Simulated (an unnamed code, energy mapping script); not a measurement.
**Spin model of VAu4 from collinear orders**

Wanted: the magnetic order of VAu4, its couplings and an estimate of its ordering temperature, by PBE.

Method: PBE; plane waves, collinear spin, no spin–orbit coupling, in the unnamed code.

In doubt: warnings of the run leave room for a lower electronic state (step 3), so energies may not be the lowest and differences between runs may mislead.

## Step 1: The starting structure

It takes space group I4/m (No. 87, tetragonal). Conventional cell: a = 6.491 Å, b = 6.491 Å, c = 4.030 Å, α = 90.00°, β = 90.00°, γ = 90.00°. V has 12 Au at 2.86 to 2.90 Å nearest. Nearest to Au lie 9 Au at 2.83 to 2.98 Å and 3 V at 2.86 to 2.90 Å. Farther neighbours are not listed.

The cell comes from a database of computed structures, and need not be the one that the compound takes in experiment.

A plain semilocal functional is the cheapest rung. It tends to spread open shells too far.

## Step 2: Which atoms carry moments

One run in the crystal's own cell, under PBE with U = 2.88 eV on V d, ortho-atomic projectors, shows which elements keep a moment. Transition or f elements with 0.3 μB or more enter the spin model; moments induced on other atoms do not.

Input file input.yaml:

```yaml
crystal:
  lattice:
    - [-3.245525175, 3.245525175, 2.01502802]
    - [3.245525175, -3.245525175, 2.01502802]
    - [3.245525175, 3.245525175, -2.01502802]
  atoms:
    - { symbol: V, position: [0.0, 0.0, 0.0], spin: 1.5 }
    - { symbol: Au, position: [0.60341642, 0.20474355, 0.80815997] }
    - { symbol: Au, position: [0.39658358, 0.79525645, 0.19184003] }
    - { symbol: Au, position: [0.20474355, 0.39658358, 0.60132713] }
    - { symbol: Au, position: [0.79525645, 0.60341642, 0.39867287] }
magnetization:
  spin_polarized: true
kpoints:
  mp_grid: { grid: [9, 9, 9] }
hamiltonian:
  xc: pbe
  hubbard:
    sites: [{ species: V, l: d, u_eff: 2.88 }]
    projectors: ortho-atomic
scf:
  occupations: { method: fermi_dirac, width: 0.1 }
output:
  eigenvalues: true
```

Run with:

```console
> dft run input.yaml --threads 4 --pin off --max-ram 8192MiB --backend cpu --events-out ev --progress --plain --runs-dir out
```

Numbers of over 12 decimals in the logs are rounded to 6 here.

Output:

```text
Engine: dft, aarch64-unknown-linux-gnu
Pseudopotentials: kind: paw
Pseudopotential: V, paw, valence charge 13, recommended cutoff 420 eV (normal), V.paw
Pseudopotential: Au, paw, valence charge 19, recommended cutoff 420 eV (normal), Au.paw
Functional definition: PBE
  parameter kappa = 0.804
  parameter beta = 0.066725
  exchange = pbe_x(kappa = kappa, mu = beta*pi^2/3)
  correlation = pbe_c(beta = beta)
Crystal: 5 atoms, lattice volume = 84.901 Å³
Basis set: ecut = 420 eV, 1671 PW (Γ)
Bands: 55, of which v1, the nominal top of the filled ones, is band 45 counted from 1 (44 counted from 0)
Symmetry: 8 space group operations
Space group: I4/m (ITA 87), of the structure as read, at distance tolerance 4.4e-5 Å
Magnetic group: BNS 87.75 (UNI 735), of the structure as read, at distance tolerance 4.4e-5 Å
k-points: 105 of 729
Non-local potential: V, projectors of the file, l = 0: 3, l = 1: 2, l = 2: 3, l = 3: 1
Non-local potential: Au, projectors of the file, l = 0: 3, l = 1: 2, l = 2: 2, l = 3: 1
PAW form: soft (Blöchl's): semilocal exchange-correlation on the pseudo side does not see the compensation charge
PAW one-centre angular grid: V, 590 points (default); XC on 64 Gauss nodes
PAW one-centre angular grid: Au, 590 points (default); XC on 64 Gauss nodes
Initial density: superposition of atomic densities (chi_scale 0.1, normalization cell, long waves kept (reshape's long-wave potential 0.00 eV rms))
Starting moments: Σ|m| = 1.5 μB on 1 of 5 sites
Initial wavefunctions: pseudopotential atomic-orbital guess
Functional: x = pbe(κ = 0.804, μ = 0.219515), c = pbe(β = 0.066725)
SCF iter   1: F=—  HF=-55523.324916 eV  |F-HF|=—  |Δ(HF+E_count)|=         —  Δρ=2.32e-1 (↑2.03e-1 ↓2.32e-1)  dr2=2.85e2  dr2_m=1.72e-1  M=1.444 μB ∫|m|=1.498 μB  β_m=0.30  ethr=3.10e-3  ⟨swp⟩=4.8  Hψ=34742  notcnv=0  defer=110
preconditioner: auto → Kerker (q_TF=auto, 2.750 Å⁻¹)  [metal: Δε(μ)=0.000 eV  Ē_g=7.411 eV  σ=0.100 eV  W_gap=0.00  n_scr=36 (ndim 8)  ℏωp=28.2 eV  f_vac=0.000  D(μ)=9.19/eV (n_scr^D=142)]
spin=Collinear: Kerker preconditioning applied to the charge; magnetization (m = ρ↑ − ρ↓) channel mixes plain (no charge-response kernel on spin).
SCF iter   2: F=—  HF=-55511.418744 eV  |F-HF|=—  |Δ(HF+E_count)|=    1.19e1  Δρ=1.16e-1 (↑1.16e-1 ↓6.72e-2)  dr2=2.80e1  dr2_m=4.95e-1  M=0.912 μB ∫|m|=0.949 μB  β_m=0.30  ethr=3.10e-3  ⟨swp⟩=4.0  Hψ=26725  notcnv=0  defer=364
SCF iter   3: F=—  HF=-55507.816804 eV  |F-HF|=—  |Δ(HF+E_count)|=    3.60e0  Δρ=4.63e-2 (↑4.28e-2 ↓4.63e-2)  dr2=5.67e0  dr2_m=4.53e-2  M=1.474 μB ∫|m|=1.578 μB  β_m=1.00  ethr=3.10e-3  ⟨swp⟩=3.0  Hψ=23407  notcnv=0  defer=301
[...]
SCF 3 converged in 2 iterations: F = -55507.869210 eV  dr2 = 2.68e-9
Symmetry: 2 space group operations
k-points: 365 of 729
[...]
spin=Collinear: Kerker preconditioning applied to the charge; magnetization (m = ρ↑ − ρ↓) channel mixes plain (no charge-response kernel on spin).
[...]
SCF 4 converged in 2 iterations: F = -55507.869210 eV  dr2 = 2.12e-8
[...]
spin=Collinear: Kerker preconditioning applied to the charge; magnetization (m = ρ↑ − ρ↓) channel mixes plain (no charge-response kernel on spin).
[...]
SCF converged after 2 iterations
Stability not told: the SCF's own minimisation came to no verdict on its close; the lowest value that the minimisation read is 4.8e-2 (residual 7.4e-4): no lower mode is shown, and none is ruled out
Magnetization: 2.7255 μB (45.8628 up, 43.1372 down)
Absolute magnetization: 2.9406 μB (∫|ρ↑−ρ↓|, with the PAW one-centre terms)
Spin contamination: 0.2098 ħ² per cell (⟨S²⟩ above its minimum at these occupations)
Per-site moments (μB) at R_I (Å): [(2.519402, 1.180069), (-0.00418396, 1.168678), (-0.00418396, 1.168678), (0.000451717, 1.168678), (0.000451717, 1.168678)]
Free energy (F): -55507.869210 eV
Harris-Foulkes:  -55507.869210 eV  (|F-HF|=2.20e-9)
Internal energy: -55507.812114 eV  (E = F + TS)
E sigma→0 (E₀):  -55507.840662 eV
Entropy (-TS):   -0.057096 eV (-11.419 meV/atom)
Fermi energy:    19.455179 eV
--- Per-component energies (eV) ---
  E_band       = -1051.895570
  E_kinetic    = 2753.908575
  E_local      = -8052.551564  (includes V_loc(G=0)·N_el)
  E_nonlocal   = 252.798055
  E_hartree    = 3454.692614
  E_xc         = -1043.003967
  E_vxc        = -1266.946640  (∫ρ·V_xc dr)
  E_hubbard    = 1.359305  (on-site DFT+U / exact-exchange correction)
  E_vhub       = -2.650812  (the Hubbard potential's part of the band-sum identity)
  E_paw        = -39940.955156  (= ΣΔE_a)
  E_vpaw       = -1645.842173  (= ΣTr[D̂ρ^β])
  E_aug_tail   = 0.006172  (compensation charges beyond the density's cutoff)
  E_ewald      = -12934.066147
  E_smearing   = -0.057096  (= −TS)
  E_closure    = 0.000000  (closes the sum)
  Σ components = -55507.869210   (vs F -55507.869210, Δ=0.00e0)
--- Band table (eV; the first three rows and the last of 410) ---
  k-point 0 ↑: bands = [... 41 lower, 17.2566, 17.5617, 18.3133, 18.3550, 20.3534, 21.1398, 21.1478, 22.2293, ... 6 higher]
  k-point 1 ↑: bands = [... 41 lower, 17.2100, 17.5162, 18.1770, 18.4187, 20.3236, 20.6680, 21.1487, 22.1964, ... 6 higher]
  k-point 2 ↑: bands = [... 41 lower, 17.1456, 17.4385, 17.9585, 18.5263, 20.2188, 20.2391, 21.1410, 22.1098, ... 6 higher]
  k-point 204 ↓: bands = [... 41 lower, 17.2074, 19.4678, 20.7908, 21.7079, 22.1165, 22.3600, 22.7066, 23.0677, ... 6 higher]
Occupation matrices written to <dir>
Error: SIGTERM received: cancelled ahead of the end of the searches for a lower state and the checks behind the self-consistent cycle: the result that stood is reported, with what was made of it, and may lie above the state on which the run would have ended. A resume of <dir> goes on from the state saved last, or from a result that was left at `state.next`, and makes the searches and checks that nothing else bars: give the resume the same folder of runs
Name the folder of runs with --runs-dir
```

Elapsed: 6.8 min, on 4 threads of Arm Neoverse V2, shared host; peak memory 5.7 GiB.

In the SCF lines HF is the Harris–Foulkes energy and dr2 the Hartree energy of the density residual, in eV; the loop may stop once dr2 is under the threshold and the program's other checks hold. Hψ counts applications of the Hamiltonian.

The run was stopped unfinished when the time set aside for it ran out, so what it printed is not taken as a result.

## Step 3: Run 1 (parallel; cell A, 10 atoms)

Each cell gets its own parallel run on the same mesh, so that most of the mesh error cancels in the differences.

Input file input.yaml:

```yaml
crystal:
  lattice:
    - [3.245525175, -3.245525175, -2.01502802]
    - [3.245525175, 3.245525175, 2.01502802]
    - [-3.245525175, -3.245525175, 6.04508406]
  atoms:
    - { symbol: V, position: [0.0, 0.0, 0.0], spin: 1.5 }
    - { symbol: V, position: [0.0, 0.5, 0.5], spin: 1.5 }
    - { symbol: Au, position: [0.60132713, 0.50645176, 0.69829179] }
    - { symbol: Au, position: [0.60132713, 0.00645176, 0.19829179] }
    - { symbol: Au, position: [0.39867287, 0.49354824, 0.30170821] }
    - { symbol: Au, position: [0.39867287, 0.99354824, 0.80170821] }
    - { symbol: Au, position: [0.19184003, 0.498955355, 0.897628225] }
    - { symbol: Au, position: [0.19184003, 0.998955355, 0.397628225] }
    - { symbol: Au, position: [0.80815997, 0.501044645, 0.102371775] }
    - { symbol: Au, position: [0.80815997, 0.001044645, 0.602371775] }
magnetization:
  spin_polarized: true
kpoints:
  mp_grid: { grid: [7, 7, 5] }
hamiltonian:
  xc: pbe
scf:
  occupations: { method: fermi_dirac, width: 0.1 }
output:
  eigenvalues: true
  write_density: true
  write_potential: true
  elf: true
  volumetric_format: npy
```

Output:

```text
[...]
Crystal: 10 atoms, lattice volume = 169.801 Å³
Basis set: ecut = 420 eV, 3331 PW (Γ)
Bands: 109, of which v1, the nominal top of the filled ones, is band 89 counted from 1 (88 counted from 0)
Symmetry: 4 space group operations
[...]
k-points: 123 of 245
[...]
Starting moments: Σ|m| = 3 μB on 2 of 10 sites
[...]
SCF iter   1: F=—  HF=-111029.271787 eV  |F-HF|=—  |Δ(HF+E_count)|=         —  Δρ=1.17e-1 (↑1.17e-1 ↓6.92e-2)  dr2=8.93e1  dr2_m=2.90e0  M=5.055 μB ∫|m|=5.591 μB  β_m=0.30  ethr=3.10e-3  ⟨swp⟩=4.3  Hψ=78240  notcnv=0  defer=426
[...]
SCF iter  13: F=-111019.636077 eV  HF=-111019.636077 eV  |F-HF|=4.83e-9  |Δ(HF+E_count)|=  5.09e-10  Δρ=1.27e-6 (↑1.27e-6 ↓3.29e-7)  dr2=5.15e-9  dr2_m=4.00e-10  M=3.954 μB ∫|m|=4.423 μB  ethr=3.92e-12  ⟨swp⟩=7.8  Hψ=96440  notcnv=0
SCF 1 converged in 13 iterations: F = -111019.636077 eV  dr2 = 5.15e-9
[...]
WARN: an SCF from antiferromagnetic starting moments (-1.91, 1.91, 0.00, 0.00, 0.00, 0.00, 0.00, 0.00, 0.00, 0.00 Bohr magnetons, atom by atom) was not made, by what the run has read of turns of its moments that order reads lower: the deck asks for what bars it, or types moments that do (magnetization.spin_polarized, in the input reference, names some of the keys), or the run goes by scf.lower_state_search: light, the default, which as a rule tries one only behind a close that has lost an order of both signs, or on which an open d or half-filled 4f shell of a PAW file has lost a moment that was set nearer to Hund's than to what is left; [rest of the remark cut]
SCF converged after 13 iterations
Magnetization: 3.9537 μB (90.9769 up, 87.0231 down)
Absolute magnetization: 4.4461 μB (∫|ρ↑−ρ↓|, with the PAW one-centre terms)
[...]
Per-site moments (μB) at R_I (Å): [(1.873093, 1.180069), (1.873093, 1.180069), (-0.00171361, 1.168678), (-0.00171361, 1.168678), (-0.00171361, 1.168678), (-0.00171361, 1.168678), (-0.00163393, 1.168678), (-0.00163393, 1.168678), (-0.00163393, 1.168678), (-0.00163393, 1.168678)]
Free energy (F): -111019.636077 eV
[...]
Internal energy: -111019.345307 eV  (E = F + TS)
E sigma→0 (E₀):  -111019.490692 eV
Entropy (-TS):   -0.290770 eV (-29.077 meV/atom)
Fermi energy:    19.419032 eV
[...]
--- Band table (eV; the first three rows and the last of 246) ---
  k-point 0 ↑: bands = [... 85 lower, 18.4120, 18.5769, 18.9375, 19.0610, 19.1804, 19.4834, 19.4845, 19.5068, ... 16 higher]
  k-point 1 ↑: bands = [... 85 lower, 18.4355, 18.5965, 18.9818, 19.0911, 19.2182, 19.3381, 19.3509, 19.7825, ... 16 higher]
  k-point 2 ↑: bands = [... 85 lower, 18.5202, 18.6801, 19.0273, 19.0935, 19.1186, 19.1521, 19.1695, 20.4350, ... 16 higher]
  k-point 122 ↓: bands = [... 85 lower, 18.5565, 19.3331, 19.7470, 20.2588, 20.6901, 20.7584, 20.7841, 20.9157, ... 16 higher]
```

It took 1.9 min on 4 threads; peak memory 2.8 GiB.

Spin moment in the sphere by atom:

| atom | spin moment in the sphere (μB) |
| --- | --- |
| V1 | 1.87 |
| V2 | 1.87 |
| Au3 | 0.00 |
| Au4 | 0.00 |
| Au5 | 0.00 |
| Au6 | 0.00 |
| Au7 | 0.00 |
| Au8 | 0.00 |
| Au9 | 0.00 |
| Au10 | 0.00 |

The run ends ferromagnetic.

Spin density in the ac plane at fractional y = 0.000, with atoms of V and Au within 0.2 Å of it.

Ten even steps from '_' (0.0 e/Å³) to '@' (2.1 e/Å³), each cell a mean:
```
**::____________________::**
..______________________..::
____________________________
____________________________
____________________________
____________________________
____________________________
____________________________
____________________________
____________________________
____________________________
____________________________
____________________________
____________________________
____________________________
____________________________
____________________________
____________________________
....________________________
==--..____________________::
@@==..__________________..**
```
Columns run along a (5.0 Å), rows up along c (7.6 Å). Atoms in or near the plane, at fractional coordinates: V at (0.00, 0.00), Au at (0.60, 0.20), Au at (0.40, 0.80), Au at (0.19, 0.40), Au at (0.81, 0.60).

ELF in the ac plane at fractional y = 0.000, with atoms of V and Au within 0.2 Å of it. It is the smooth field of the valence electrons, not physical close to the nuclei.

Values, 21 rows by 14 columns, each cell a mean:
```
0.74 0.61 0.21 0.18 0.28 0.27 0.27 0.26 0.26 0.27 0.17 0.19 0.61 0.75
0.52 0.26 0.18 0.30 0.35 0.40 0.45 0.41 0.35 0.32 0.21 0.17 0.45 0.60
0.16 0.16 0.28 0.36 0.46 0.56 0.60 0.53 0.41 0.33 0.24 0.14 0.17 0.20
0.21 0.24 0.29 0.41 0.56 0.70 0.70 0.56 0.40 0.29 0.24 0.22 0.22 0.22
0.28 0.24 0.27 0.44 0.60 0.70 0.65 0.51 0.31 0.23 0.25 0.31 0.34 0.33
0.28 0.23 0.24 0.40 0.53 0.56 0.50 0.34 0.22 0.23 0.31 0.40 0.43 0.38
0.33 0.23 0.22 0.29 0.38 0.38 0.31 0.22 0.22 0.32 0.47 0.55 0.56 0.49
0.33 0.23 0.21 0.23 0.25 0.24 0.21 0.20 0.27 0.44 0.59 0.69 0.65 0.53
0.28 0.22 0.21 0.21 0.21 0.20 0.19 0.21 0.32 0.50 0.63 0.72 0.63 0.48
0.24 0.23 0.27 0.32 0.31 0.26 0.21 0.21 0.32 0.48 0.57 0.59 0.51 0.35
0.24 0.35 0.48 0.53 0.50 0.38 0.24 0.20 0.26 0.36 0.42 0.40 0.31 0.24
0.33 0.51 0.63 0.66 0.57 0.43 0.25 0.19 0.20 0.23 0.24 0.23 0.22 0.23
0.41 0.58 0.72 0.70 0.56 0.39 0.24 0.19 0.20 0.22 0.22 0.21 0.21 0.25
0.43 0.56 0.62 0.58 0.46 0.30 0.21 0.22 0.28 0.32 0.29 0.23 0.22 0.26
0.37 0.47 0.49 0.44 0.32 0.23 0.22 0.34 0.46 0.49 0.43 0.29 0.22 0.25
0.30 0.35 0.36 0.30 0.24 0.22 0.33 0.52 0.62 0.62 0.52 0.34 0.23 0.25
0.28 0.30 0.29 0.26 0.25 0.29 0.46 0.62 0.74 0.67 0.52 0.34 0.26 0.25
0.14 0.15 0.15 0.19 0.28 0.35 0.49 0.60 0.66 0.57 0.45 0.33 0.26 0.17
0.38 0.39 0.22 0.16 0.29 0.35 0.43 0.51 0.51 0.44 0.36 0.30 0.17 0.22
0.72 0.70 0.38 0.14 0.25 0.30 0.30 0.34 0.33 0.31 0.29 0.18 0.26 0.61
0.71 0.72 0.37 0.13 0.23 0.25 0.23 0.23 0.24 0.26 0.20 0.15 0.51 0.74
```
Columns run along a (5.0 Å), rows up along c (7.6 Å). Atoms in or near the plane, at fractional coordinates: V at (0.00, 0.00), Au at (0.60, 0.20), Au at (0.40, 0.80), Au at (0.19, 0.40), Au at (0.81, 0.60).

## Step 4: Compensated +− start in cell A (10 atoms)

This order reverses 2 of the 2 neighbours at 4.03 Å, 4 of the 8 neighbours at 5.01 Å and 2 of the 4 neighbours at 6.49 Å, counted for an average magnetic atom.

input.yaml, as its differences from that of step 3:

```diff
@@ -7,3 +7,3 @@
     - { symbol: V, position: [0.0, 0.0, 0.0], spin: 1.5 }
-    - { symbol: V, position: [0.0, 0.5, 0.5], spin: 1.5 }
+    - { symbol: V, position: [0.0, 0.5, 0.5], spin: -1.5 }
     - { symbol: Au, position: [0.60132713, 0.50645176, 0.69829179] }
```

Output:

```text
[...]
Crystal: 10 atoms, lattice volume = 169.801 Å³
Basis set: ecut = 420 eV, 3331 PW (Γ)
Bands: 109, of which v1, the nominal top of the filled ones, is band 89 counted from 1 (88 counted from 0)
Symmetry: 2 space group operations
[...]
k-points: 123 of 245
[...]
Starting moments: Σ|m| = 3 μB on 2 of 10 sites
Starting magnetic order: antiferromagnet; a translation exchanges its spin sublattices: spin-degenerate at every k-point
[...]
SCF iter   1: F=—  HF=-111029.497387 eV  |F-HF|=—  |Δ(HF+E_count)|=         —  Δρ=1.00e-1 (↑1.00e-1 ↓1.00e-1)  dr2=8.92e1  dr2_m=4.12e0  M=0.000 μB ∫|m|=6.242 μB  β_m=0.30  ethr=3.10e-3  ⟨swp⟩=4.3  Hψ=39208  notcnv=0  defer=226
[...]
SCF iter  13: F=-111019.698087 eV  HF=-111019.698087 eV  |F-HF|=4.80e-10  |Δ(HF+E_count)|=   3.04e-9  Δρ=5.95e-7 (↑5.95e-7 ↓5.95e-7)  dr2=1.32e-9  dr2_m=1.33e-10  M=0.000 μB ∫|m|=5.022 μB  ethr=2.53e-11  ⟨swp⟩=7.9  Hψ=50112  notcnv=0
SCF 1 converged in 13 iterations: F = -111019.698087 eV  dr2 = 1.32e-9
[...]
SCF converged after 13 iterations
Magnetization: 0.0000 μB (89.0000 up, 89.0000 down)
Absolute magnetization: 5.0562 μB (∫|ρ↑−ρ↓|, with the PAW one-centre terms)
[...]
Per-site moments (μB) at R_I (Å): [(2.090621, 1.180069), (-2.090621, 1.180069), (0.00746039, 1.168678), (-0.00746039, 1.168678), (0.00746039, 1.168678), (-0.00746039, 1.168678), (0.00885318, 1.168678), (-0.00885318, 1.168678), (0.00885318, 1.168678), (-0.00885318, 1.168678)]
Free energy (F): -111019.698087 eV
[...]
Internal energy: -111019.414541 eV  (E = F + TS)
E sigma→0 (E₀):  -111019.556314 eV
Entropy (-TS):   -0.283546 eV (-28.355 meV/atom)
Fermi energy:    19.476514 eV
[...]
--- Band table (eV; the first three rows and the last of 246) ---
  k-point 0 ↑: bands = [... 85 lower, 18.4617, 18.8366, 19.0900, 19.5068, 19.8785, 20.2837, 20.6266, 20.8088, ... 16 higher]
  k-point 1 ↑: bands = [... 85 lower, 18.5844, 18.9273, 19.0994, 19.5238, 19.8333, 20.3312, 20.5999, 20.7346, ... 16 higher]
  k-point 2 ↑: bands = [... 85 lower, 18.8129, 19.0391, 19.1173, 19.2832, 19.8434, 20.5031, 20.7061, 20.8427, ... 16 higher]
  k-point 122 ↓: bands = [... 85 lower, 18.1846, 18.6966, 19.0756, 19.3681, 19.5101, 19.6871, 20.2149, 20.6463, ... 16 higher]
```

Run time: 81 s. Hardware: 4 threads; peak memory 2.6 GiB; 5.4 min of CPU time.

Spin moment in the sphere by atom:

| atom | spin moment in the sphere (μB) |
| --- | --- |
| V1 | 2.09 |
| V2 | -2.09 |
| Au3 | 0.01 |
| Au4 | -0.01 |
| Au5 | 0.01 |
| Au6 | -0.01 |
| Au7 | 0.01 |
| Au8 | -0.01 |
| Au9 | 0.01 |
| Au10 | -0.01 |

The run ends antiferromagnetic, 32.81 meV a magnetic atom below the parallel order of its cell (energies taken at zero occupation width, not the printed F).

Spin density in the ac plane at fractional y = 0.000, with atoms of V and Au within 0.2 Å of it.

Ten even steps from '0' (0.0 e/Å³) to '9' (2.4 e/Å³), each cell a mean:
```
62000000000026
10000000000012
00000000000000
00000000000000
00000000000000
00000000000000
00000000000000
00000000000000
00000000000000
00000000000000
00000000000000
00000000000000
00000000000000
00000000000000
00000000000000
00000000000000
00000000000000
00000000000000
11000000000000
43100000000002
94100000000016
```
Columns run along a (5.0 Å), rows up along c (7.6 Å). Atoms in or near the plane, at fractional coordinates: V at (0.00, 0.00), Au at (0.60, 0.20), Au at (0.40, 0.80), Au at (0.19, 0.40), Au at (0.81, 0.60).

ELF in the ac plane at fractional y = 0.000, with atoms of V and Au within 0.2 Å of it. It is the smooth field of the valence electrons, not physical close to the nuclei.

Values, 21 rows by 14 columns, each cell a mean:
```
0.74 0.62 0.23 0.19 0.28 0.27 0.27 0.26 0.26 0.27 0.18 0.20 0.61 0.75
0.52 0.26 0.18 0.30 0.34 0.40 0.45 0.41 0.34 0.32 0.21 0.17 0.44 0.61
0.16 0.16 0.28 0.36 0.46 0.56 0.60 0.53 0.41 0.33 0.24 0.14 0.17 0.21
0.21 0.24 0.29 0.41 0.56 0.70 0.70 0.56 0.40 0.28 0.24 0.22 0.22 0.22
0.28 0.24 0.27 0.44 0.60 0.70 0.65 0.51 0.32 0.23 0.25 0.30 0.34 0.32
0.28 0.23 0.24 0.40 0.53 0.56 0.50 0.35 0.22 0.23 0.31 0.40 0.43 0.38
0.33 0.23 0.22 0.29 0.38 0.38 0.31 0.22 0.22 0.32 0.47 0.55 0.56 0.49
0.33 0.23 0.21 0.23 0.24 0.24 0.21 0.20 0.27 0.44 0.59 0.69 0.65 0.53
0.28 0.22 0.21 0.21 0.21 0.20 0.19 0.21 0.31 0.50 0.63 0.72 0.63 0.48
0.24 0.23 0.27 0.32 0.32 0.26 0.21 0.20 0.32 0.48 0.57 0.59 0.51 0.35
0.24 0.35 0.48 0.53 0.50 0.38 0.24 0.20 0.26 0.36 0.42 0.40 0.31 0.24
0.33 0.51 0.63 0.66 0.57 0.43 0.25 0.19 0.20 0.23 0.24 0.23 0.22 0.23
0.41 0.58 0.72 0.70 0.56 0.39 0.23 0.19 0.20 0.22 0.22 0.21 0.21 0.25
0.43 0.57 0.62 0.58 0.46 0.30 0.21 0.22 0.28 0.31 0.29 0.23 0.22 0.26
0.37 0.47 0.49 0.44 0.32 0.23 0.22 0.34 0.46 0.49 0.43 0.29 0.22 0.25
0.30 0.35 0.35 0.30 0.24 0.22 0.34 0.52 0.62 0.62 0.52 0.34 0.23 0.25
0.28 0.30 0.28 0.25 0.24 0.29 0.46 0.62 0.74 0.67 0.52 0.34 0.26 0.25
0.15 0.15 0.15 0.19 0.28 0.35 0.49 0.60 0.66 0.57 0.45 0.33 0.26 0.17
0.39 0.39 0.21 0.15 0.29 0.35 0.43 0.51 0.51 0.44 0.36 0.29 0.17 0.22
0.73 0.70 0.38 0.14 0.25 0.30 0.30 0.34 0.33 0.31 0.29 0.18 0.27 0.62
0.71 0.73 0.39 0.14 0.23 0.25 0.23 0.23 0.24 0.26 0.20 0.16 0.53 0.74
```
Columns run along a (5.0 Å), rows up along c (7.6 Å). Atoms in or near the plane, at fractional coordinates: V at (0.00, 0.00), Au at (0.60, 0.20), Au at (0.40, 0.80), Au at (0.19, 0.40), Au at (0.81, 0.60).

(Continued in part 2 of 2.)

[Logs and program files are shortened in this print: banners, set-up blocks, solver, clock and traceback lines can be left out without a mark of their own.]

[Logs are printed without paths, hosts, clocks, repeated set-up lines and the standing remarks that a program may print on its own settings, such as how far it seeks lower states.]

[Hosts, paths, dates, database ids (printed as entryN), source tags and the programs' standing remarks are cut or masked in the printed files.]

[Where a cell is said to come from a database of computed structures, the database is the Materials Project.]
